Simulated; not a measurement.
# Bi2Se3 (Paraguanajuatite): band gap by G0W0 on PBE

How far does one-shot GW move the PBE gap of Bi2Se3 (Paraguanajuatite)?

Method: PBE, then G0W0 on it, plane waves, PAW.

**The experiments to reproduce.**

- Gap 215 ± 10 meV: direct gap at Gamma, corrected for Burstein-Moss shift; infrared ellipsometry, critical point fit; 10 K; film on BaF2(111) (“Interband absorption edge in topological insulators Bi2(Te1-xSex)3”, 2017, arxiv:1711.08177).

- Gap 220 ± 5 meV: direct gap from earlier experiment; luminescence, transmission and magneto-transport; 10 K; bulk crystal (quoted in “Interband absorption edge in topological insulators Bi2(Te1-xSex)3”, 2017, arxiv:1711.08177).

- Gap 0.35 eV: bulk band gap, quoted from earlier experiment; bulk crystal (quoted in “Pressure-induced phase transition in Bi2Se3 at 3 GPa: electronic topological transition or not?”, 2016, arxiv:1602.05854).

- Gap 0.47 eV: direct optical gap from (ahv)^2 versus hv plot; optical absorption; film (n-type MBE film on sapphire, about 1e17 cm-3 electrons) on Al2O3 (001) (“Epitaxial Growth of Bi2Se3 Infrared Transparent Conductive Film and Heterojunction Diode by Molecular Beam Epitaxy”, 2022, pmc:8822219).

### Step 1. The starting structure

The structure is trigonal, space group R-3m (No. 166). Conventional cell: a = 4.143 Å, b = 4.143 Å, c = 28.636 Å, α = 90.00°, β = 90.00°, γ = 120.00°. Bi has 6 Se at 2.85 to 3.07 Å nearest. Se has 6 Bi at 3.07 Å nearest. Se has 3 Bi at 2.85 Å nearest. Farther neighbours and most contacts between anions are not listed.

The cell and positions come from the Crystallography Open Database and are kept as given unless a step says otherwise. Spin-orbit coupling is left out unless a step names it. The default PAW set here is soft_2. Its files were made with PBE.

### Step 2. The PBE band structure

Levels along a band path and on the mesh show where this functional puts the band edges.

This step: DFT, PBE, plane waves, PAW.

File input.yaml:

```yaml
crystal:
  lattice:
    - [2.0715, 1.1959810826, 9.5453333333]
    - [-2.0715, 1.1959810826, 9.5453333333]
    - [0.0, -2.3919621653, 9.5453333333]
  atoms:
    - { symbol: Bi, position: [0.4008, 0.4008, 0.4008] }
    - { symbol: Bi, position: [0.5992, 0.5992, 0.5992] }
    - { symbol: Se, position: [0.0, 0.0, 0.0] }
    - { symbol: Se, position: [0.2117, 0.2117, 0.2117] }
    - { symbol: Se, position: [0.7883, 0.7883, 0.7883] }
kpoints:
  mp_grid: { grid: [6, 6, 6] }
  band_path:
    path:
      - [[0.0, 0.0, 0.0], [0.5, 0.5, 0.5], [0.82286747, 0.17713253, 0.5]]
      - [[0.5, -0.17713253, 0.17713253], [0.5, 0.0, 0.0], [0.0, 0.0, 0.0], [0.33856627, -0.33856627, 0.0]]
      - [[0.66143373, 0.0, 0.33856627], [0.5, 0.0, 0.5], [0.0, 0.0, 0.0]]
    npoints: 10
hamiltonian:
  xc: pbe
scf:
  occupations: { method: fermi_dirac, width: 0.02 }
  n_extra_bands: 5
output:
  eigenvalues: true
  forces: true
  stress: true
  write_density: true
  write_potential: true
  elf: true
  volumetric_format: npy
```

Command:

```console
$ dft run input.yaml --threads 3 --pin off --max-ram 92160MiB --backend cuda --events-out ev --progress --plain --runs-dir out --devices 1 --max-vram 13GiB  # rebuilt from the run's record
```

Numbers of over 12 decimals in the logs are rounded to 6 here.

The log of the run:

```text
basis.fft_grid_basis auto: the FFT boxes are laid along the combinations [[1, -1, 0], [0, 1, 0], [0, -1, 1]] of the cell's own vectors, 4.143, 9.840 and 4.143 Å long. The dense box has 30×72×30 points. Along the cell's own vectors, as sized, it would have 72×72×72, 5.76 times as many. Of the 12 symmetry operations that the crystal satisfies within crystal.symmetry.tolerance (time reversal apart; of a slab, those that [...]
scf.n_extra_bands = 5 over 39 filled bands (N_el = 78.0): the run solves 44 bands
GPUs: using 1 of 1 available (devices: 1).
Engine: dft, x86_64-unknown-linux-gnu
Pseudopotentials: kind: paw
Pseudopotential: Bi, paw, valence charge 15, recommended cutoff 420 eV (normal), Bi.paw
Pseudopotential: Se, paw, valence charge 16, recommended cutoff 420 eV (normal), Se.paw
Functional definition: PBE
  parameter kappa = 0.804
  parameter beta = 0.066725
  exchange = pbe_x(kappa = kappa, mu = beta*pi^2/3)
  correlation = pbe_c(beta = beta)
device memory: the entry about to start is reckoned to put 2.5 GiB on a device that reports 69.9 GiB free (of which the cap on the GPU budget leaves the run 13.0 GiB)
GPU FFT provider: cuFFT
GPU libraries: cuBLAS 13.8.2, cuFFT 12.4.0, cuSOLVER 12.3.4
Crystal: 5 atoms, lattice volume = 141.890 Å³
Basis set: ecut = 420 eV, 2743 PW (Γ), FFT grids on a1−a2, a2, −a2+a3, exchange–correlation on 60×144×60 points (8 copies of the dense FFT grid, shifted against one another)
Bands: 44, of which v1, the nominal top of the filled ones, is band 39 counted from 1 (38 counted from 0)
Symmetry: 12 space group operations
Space group: R-3m (ITA 166), of the structure as read, at distance tolerance 5.2e-5 Å
k-points: 32 of 216
Non-local potential: Bi, projectors of the file, l = 0: 2, l = 1: 2, l = 2: 2, l = 3: 2
Non-local potential: Se, projectors of the file, l = 0: 2, l = 1: 2, l = 2: 3, l = 3: 1
PAW form: soft (Blöchl's): semilocal exchange-correlation on the pseudo side does not see the compensation charge
PAW one-centre angular grid: Bi, 590 points (default); XC on 64 Gauss nodes
PAW one-centre angular grid: Se, 590 points (default); XC on 64 Gauss nodes
Initial density: superposition of atomic densities (neutral atoms: chi_scale 0, normalization atom), corrected by the library's trained network
Initial wavefunctions: pseudopotential atomic-orbital guess
GPU buffer pool allocated for 64800 grid points (all kernels)
GPU transforms: local potential and band sums: pruned to the plane-wave sphere, on 27×72×27
Functional: x = pbe(κ = 0.804, μ = 0.219515), c = pbe(β = 0.066725)
SCF iter   1: F=—  HF=-41202.214555 eV  |F-HF|=—  |Δ(HF+E_count)|=         —  Δρ=1.23e-3  dr2=3.97e-3  ethr=1.77e-3  ⟨swp⟩=8.2  Hψ=5775  notcnv=0
preconditioner: auto → Resta (q_TF=auto, 2.469 Å⁻¹)  ε∞=4.9  [insulator: Δε(μ)=0.207 eV  Ē_g=8.394 eV  σ=0.020 eV  W_gap=0.99  n_scr=36 (ndim 8)  ℏωp=16.5 eV  f_vac=0.033  D(μ)=0.01/eV (n_scr^D=0)  ε∞_Penn≈4.9]
SCF iter   2: F=—  HF=-41202.214233 eV  |F-HF|=—  |Δ(HF+E_count)|=   3.22e-4  Δρ=6.27e-4  dr2=5.69e-4  ethr=5.09e-6  ⟨swp⟩=2.2  Hψ=3064  notcnv=0
SCF iter   3: F=—  HF=-41202.214408 eV  |F-HF|=—  |Δ(HF+E_count)|=   1.75e-4  Δρ=3.02e-4  dr2=1.39e-4  ethr=7.30e-7  ⟨swp⟩=2.0  Hψ=1696  notcnv=0
SCF iter   4: F=—  HF=-41202.214531 eV  |F-HF|=—  |Δ(HF+E_count)|=   1.22e-4  Δρ=8.09e-5  dr2=1.44e-5  ethr=1.78e-7  ⟨swp⟩=2.1  Hψ=2332  notcnv=0
SCF iter   5: F=—  HF=-41202.214671 eV  |F-HF|=—  |Δ(HF+E_count)|=   1.40e-4  Δρ=3.03e-5  dr2=1.80e-6  ethr=1.85e-8  ⟨swp⟩=2.0  Hψ=2656  notcnv=0
SCF iter   6: F=—  HF=-41202.214672 eV  |F-HF|=—  |Δ(HF+E_count)|=   1.41e-6  Δρ=1.25e-5  dr2=4.00e-7  ethr=2.31e-9  ⟨swp⟩=2.0  Hψ=2657  notcnv=0
SCF iter   7: F=-41202.214673 eV  HF=-41202.214673 eV  |F-HF|=1.64e-9  |Δ(HF+E_count)|=   3.45e-7  Δρ=4.34e-6  dr2=3.71e-8  ethr=1.28e-10  ⟨swp⟩=10.1  Hψ=12879  notcnv=0
SCF 1 converged in 7 iterations: F = -41202.214673 eV  dr2 = 3.71e-8
  greatest PAW one-centre occupation: 1.000 electrons in one spin orbital (limit 2), on the Se atom at site 4 (counted from 0), in its partial waves of l = 2
device memory: the entry about to start is reckoned to put 2.4 GiB on a device that reports 73.2 GiB free (of which the cap on the GPU budget leaves the run 13.0 GiB)
NSCF: frozen V_eff on 73 k-points
SCF converged after 7 iterations
Free energy (F): -41202.214673 eV
Harris-Foulkes:  -41202.214673 eV  (|F-HF|=1.64e-9)
Internal energy: -41202.214663 eV  (E = F + TS)
E sigma→0 (E₀):  -41202.214668 eV
Entropy (-TS):   -0.000010 eV (-0.002 meV/atom)
Fermi energy:    9.187559 eV
--- Per-component energies (eV) ---
  E_band       = -1339.063194
  E_kinetic    = 957.905817
  E_local      = -10358.456144  (includes V_loc(G=0)·N_el)
  E_nonlocal   = -663.305048
  E_hartree    = 4612.156936
  E_xc         = -617.050118
  E_vxc        = -584.942235  (∫ρ·V_xc dr)
  E_paw        = -27059.086883  (= ΣΔE_a)
  E_vpaw       = 85.419945  (= ΣTr[D̂ρ^β])
  E_aug_tail   = -0.002644  (compensation charges beyond the density's cutoff)
  E_ewald      = -8074.376580
  E_smearing   = -0.000010  (= −TS)
  E_closure    = -0.000000  (closes the sum)
  Σ components = -41202.214673   (vs F -41202.214673, Δ=0.00e0)
--- Forces (eV/Å), atoms counted from 1 ---
  atom   1  Bi    -0.00000000     0.00000000    -0.18112154
  atom   2  Bi     0.00000000    -0.00000000     0.18112154
  atom   3  Se    -0.00000000    -0.00000000     0.00000000
  atom   4  Se     0.00000000     0.00000000    -0.17576207
  atom   5  Se     0.00000000    -0.00000000     0.17576207
  max |Σ_I F_I| component: 5.55e-17 eV/Å
--- Stress (GPa, compression-positive) ---
        2.508719       0.000000       0.000000
        0.000000       2.508719      -0.000000
        0.000000      -0.000000       2.556973
  P = ⅓ Tr σ = 2.5248 GPa (25.248 kbar)
--- Band table (eV; the first three rows and the last of 32) ---
  k-point 0: bands = [... 35 lower, 7.2058, 7.8639, 7.8639, 9.0773, 9.2978, 10.4746, 10.4746, 11.2059, ... 1 higher]
  k-point 1: bands = [... 35 lower, 7.7644, 7.7820, 7.9868, 8.3989, 10.4344, 10.8545, 11.1553, 11.2793, ... 1 higher]
  k-point 2: bands = [... 35 lower, 6.6721, 7.6133, 7.8444, 8.5138, 10.1080, 11.1525, 11.4323, 12.1230, ... 1 higher]
  k-point 31: bands = [... 35 lower, 7.5400, 7.6952, 7.6952, 8.6247, 9.7108, 10.7820, 10.7820, 11.1387, ... 1 higher]
```

It took 6.8 s on 1 × NVIDIA H100 80GB HBM3 (shared by 6 runs) with 3 threads of AMD EPYC 7R13 (Zen 3), shared host; peak memory 1 GiB.

This step gave:

| Quantity | Value |
| --- | --- |
| pressure | 2.525 GPa |
| filled bands | 39 |
| gap | 0.2205 eV |
| valence top at | Γ |
| conduction bottom at | Γ |
| least direct gap | 0.2205 eV |

Over mesh and path the gap is 0.220 eV, direct, at k = Γ.

The electronic bands at the labelled points (eV, zero at the top of the highest nominally filled band):

| point | band 36 | band 37 | band 38 | band 39 | band 40 | band 41 | band 42 | band 43 |
| --- | --- | --- | --- | --- | --- | --- | --- | --- |
| Γ | -1.87 | -1.21 | -1.21 | 0.00 | 0.22 | 1.40 | 1.40 | 2.13 |
| halfway | -1.74 | -1.28 | -1.28 | -0.27 | 0.48 | 1.53 | 1.53 | 2.10 |
| T | -1.54 | -1.38 | -1.38 | -0.45 | 0.63 | 1.70 | 1.70 | 2.06 |
| halfway | -1.74 | -1.70 | -1.15 | -0.99 | 1.86 | 2.29 | 2.44 | 2.66 |
| H2 | -2.65 | -1.89 | -1.07 | -0.70 | 1.66 | 2.24 | 2.86 | 3.79 |
| jump to H0 | -2.65 | -1.89 | -1.07 | -0.70 | 1.66 | 2.24 | 2.86 | 3.79 |
| halfway | -2.42 | -2.14 | -1.68 | -1.29 | 2.25 | 2.55 | 3.18 | 3.29 |
| L | -3.00 | -2.15 | -1.24 | -0.56 | 0.84 | 1.93 | 2.97 | 3.15 |
| halfway | -1.84 | -1.25 | -1.15 | -0.53 | 1.21 | 1.95 | 2.19 | 2.77 |
| Γ | -1.87 | -1.21 | -1.21 | 0.00 | 0.22 | 1.40 | 1.40 | 2.13 |
| halfway | -2.59 | -1.12 | -0.68 | -0.61 | 1.33 | 1.67 | 2.15 | 3.16 |
| S0 | -3.00 | -1.75 | -1.22 | -0.69 | 1.66 | 2.52 | 2.60 | 4.03 |
| jump to S2 | -3.00 | -1.75 | -1.22 | -0.69 | 1.66 | 2.52 | 2.60 | 4.03 |
| halfway | -3.10 | -1.25 | -0.78 | -0.55 | 1.32 | 1.57 | 2.16 | 3.87 |
| F | -1.89 | -1.88 | -1.64 | -1.00 | 1.34 | 1.96 | 2.59 | 2.99 |
| halfway | -1.93 | -1.44 | -1.30 | -1.03 | 1.59 | 2.25 | 2.30 | 2.76 |
| Γ | -1.87 | -1.21 | -1.21 | 0.00 | 0.22 | 1.40 | 1.40 | 2.13 |

Electrostatic potential energy in the ac plane of the conventional cell at fractional y = 0.000, with atoms of Bi and Se within 0.2 Å of it. With pseudopotentials it is smooth inside the atoms' cores, unlike the true potential.

Ten even steps from '_' (-40 eV) to '@' (13 eV), each cell a mean:
```
######%%@@@@@@@@@@@@@@##**##
@@@@@@@@@@%%%%%%%%%%@@@@@@@@
@@@@@@@@@@@@%%%%@@@@@@@@@@@@
@@@@@@@@@@@@@@@@@@@@@@@@@@@@
##**##%%@@@@@@@@@@@@@@##**##
******%%@@@@@@@@@@@@%%##****
@@@@@@@@@@%%%%%%%%%%@@@@@@@@
@@@@@@@@@@@@@@@@@@@@@@@@@@@@
**##%%@@@@@@@@@@@@@@@@%%%%##
____..++%%@@@@@@@@%%##--____
++**##%%@@@@@@@@@@@@@@%%##**
@@@@@@@@@@@@@@@@@@@@@@@@@@@@
@@@@@@@@@@@@@@@@@@@@@@@@@@@@
==++**%%@@@@@@@@@@@@%%##++==
____::**%%@@@@@@@@%%##==____
%%%%%%@@@@@@@@@@@@@@@@@@%%%%
@@@@@@@@@@@@@@@@@@@@@@@@@@@@
@@@@@@@@@@%%%%%%%%%%@@@@@@@@
******##@@@@@@@@@@@@%%##****
######%%@@@@@@@@@@@@@@%%####
@@@@@@@@@@@@@@@@@@@@@@@@@@@@
@@@@@@@@@@@@%%%%%%@@@@@@@@@@
@@@@@@@@@@%%%%%%%%%%@@@@@@@@
##****%%@@@@@@@@@@@@%%##****
```
Columns run along a (4.1 Å; values clipped at the 3rd and 97th percentile), rows up along c (28.6 Å), edges of the conventional cell, whose origin can differ from the input's. Atoms in or near the plane, at fractional coordinates: Bi at (0.00, 0.40), Bi at (0.00, 0.60), Se at (0.00, 0.00), Se at (0.00, 0.21), Se at (0.00, 0.79).

Valence density in the ac plane of the conventional cell at fractional y = 0.000, with atoms of Bi and Se within 0.2 Å of it. It is the smooth field of the valence electrons, not physical close to the nuclei.

Ten steps, logarithmic in the rise over the least value, from '0' (0 e/Å³) to '9' (16 e/Å³), each cell a mean:
```
86421100011357
00001122111000
00001122211000
00000011100000
97421000001358
97421111112358
00001112111000
00001111110000
32211111111123
87531100012467
43211111111233
00000011100000
00000111100000
54321111111245
77531100012467
21111111111112
00001111110000
11111112111111
98421100112369
76321000001246
00000111100000
00001122211000
10001112111000
97421100012368
```
Columns run along a (4.1 Å), rows up along c (28.6 Å), edges of the conventional cell, whose origin can differ from the input's. Atoms in or near the plane, at fractional coordinates: Bi at (0.00, 0.40), Bi at (0.00, 0.60), Se at (0.00, 0.00), Se at (0.00, 0.21), Se at (0.00, 0.79).

[end of part 1 of 2]

[Paths, hosts, dates, memory and timing lines, banners, echoed tables and standing remarks are left out of the program output.]

[Logs are printed without paths, hosts, clocks, repeated set-up lines and the standing remarks that a program may print on its own settings, such as how far it seeks lower states.]

[Runs of the session that timed out or met a known fault of the program may be left out.]

[Cells called generated may have been cut or substituted from an entry of the Crystallography Open Database or the Materials Project.]

[Hosts, paths, dates, database ids (printed as entryN), source tags and the programs' standing remarks are cut or masked in the printed files.]

[Where an RPA ε∞ is given, it is that of the G0W0 mesh and is not shown converged in it. Names of k-points follow the symmetry that the program found, which can be lower than the space group named. Band edges on a path are those of the sampled points; other points can move an edge, and change direct to indirect where valleys lie close.]

[Hybrid gaps are those of their k-mesh and are not shown converged in it.]
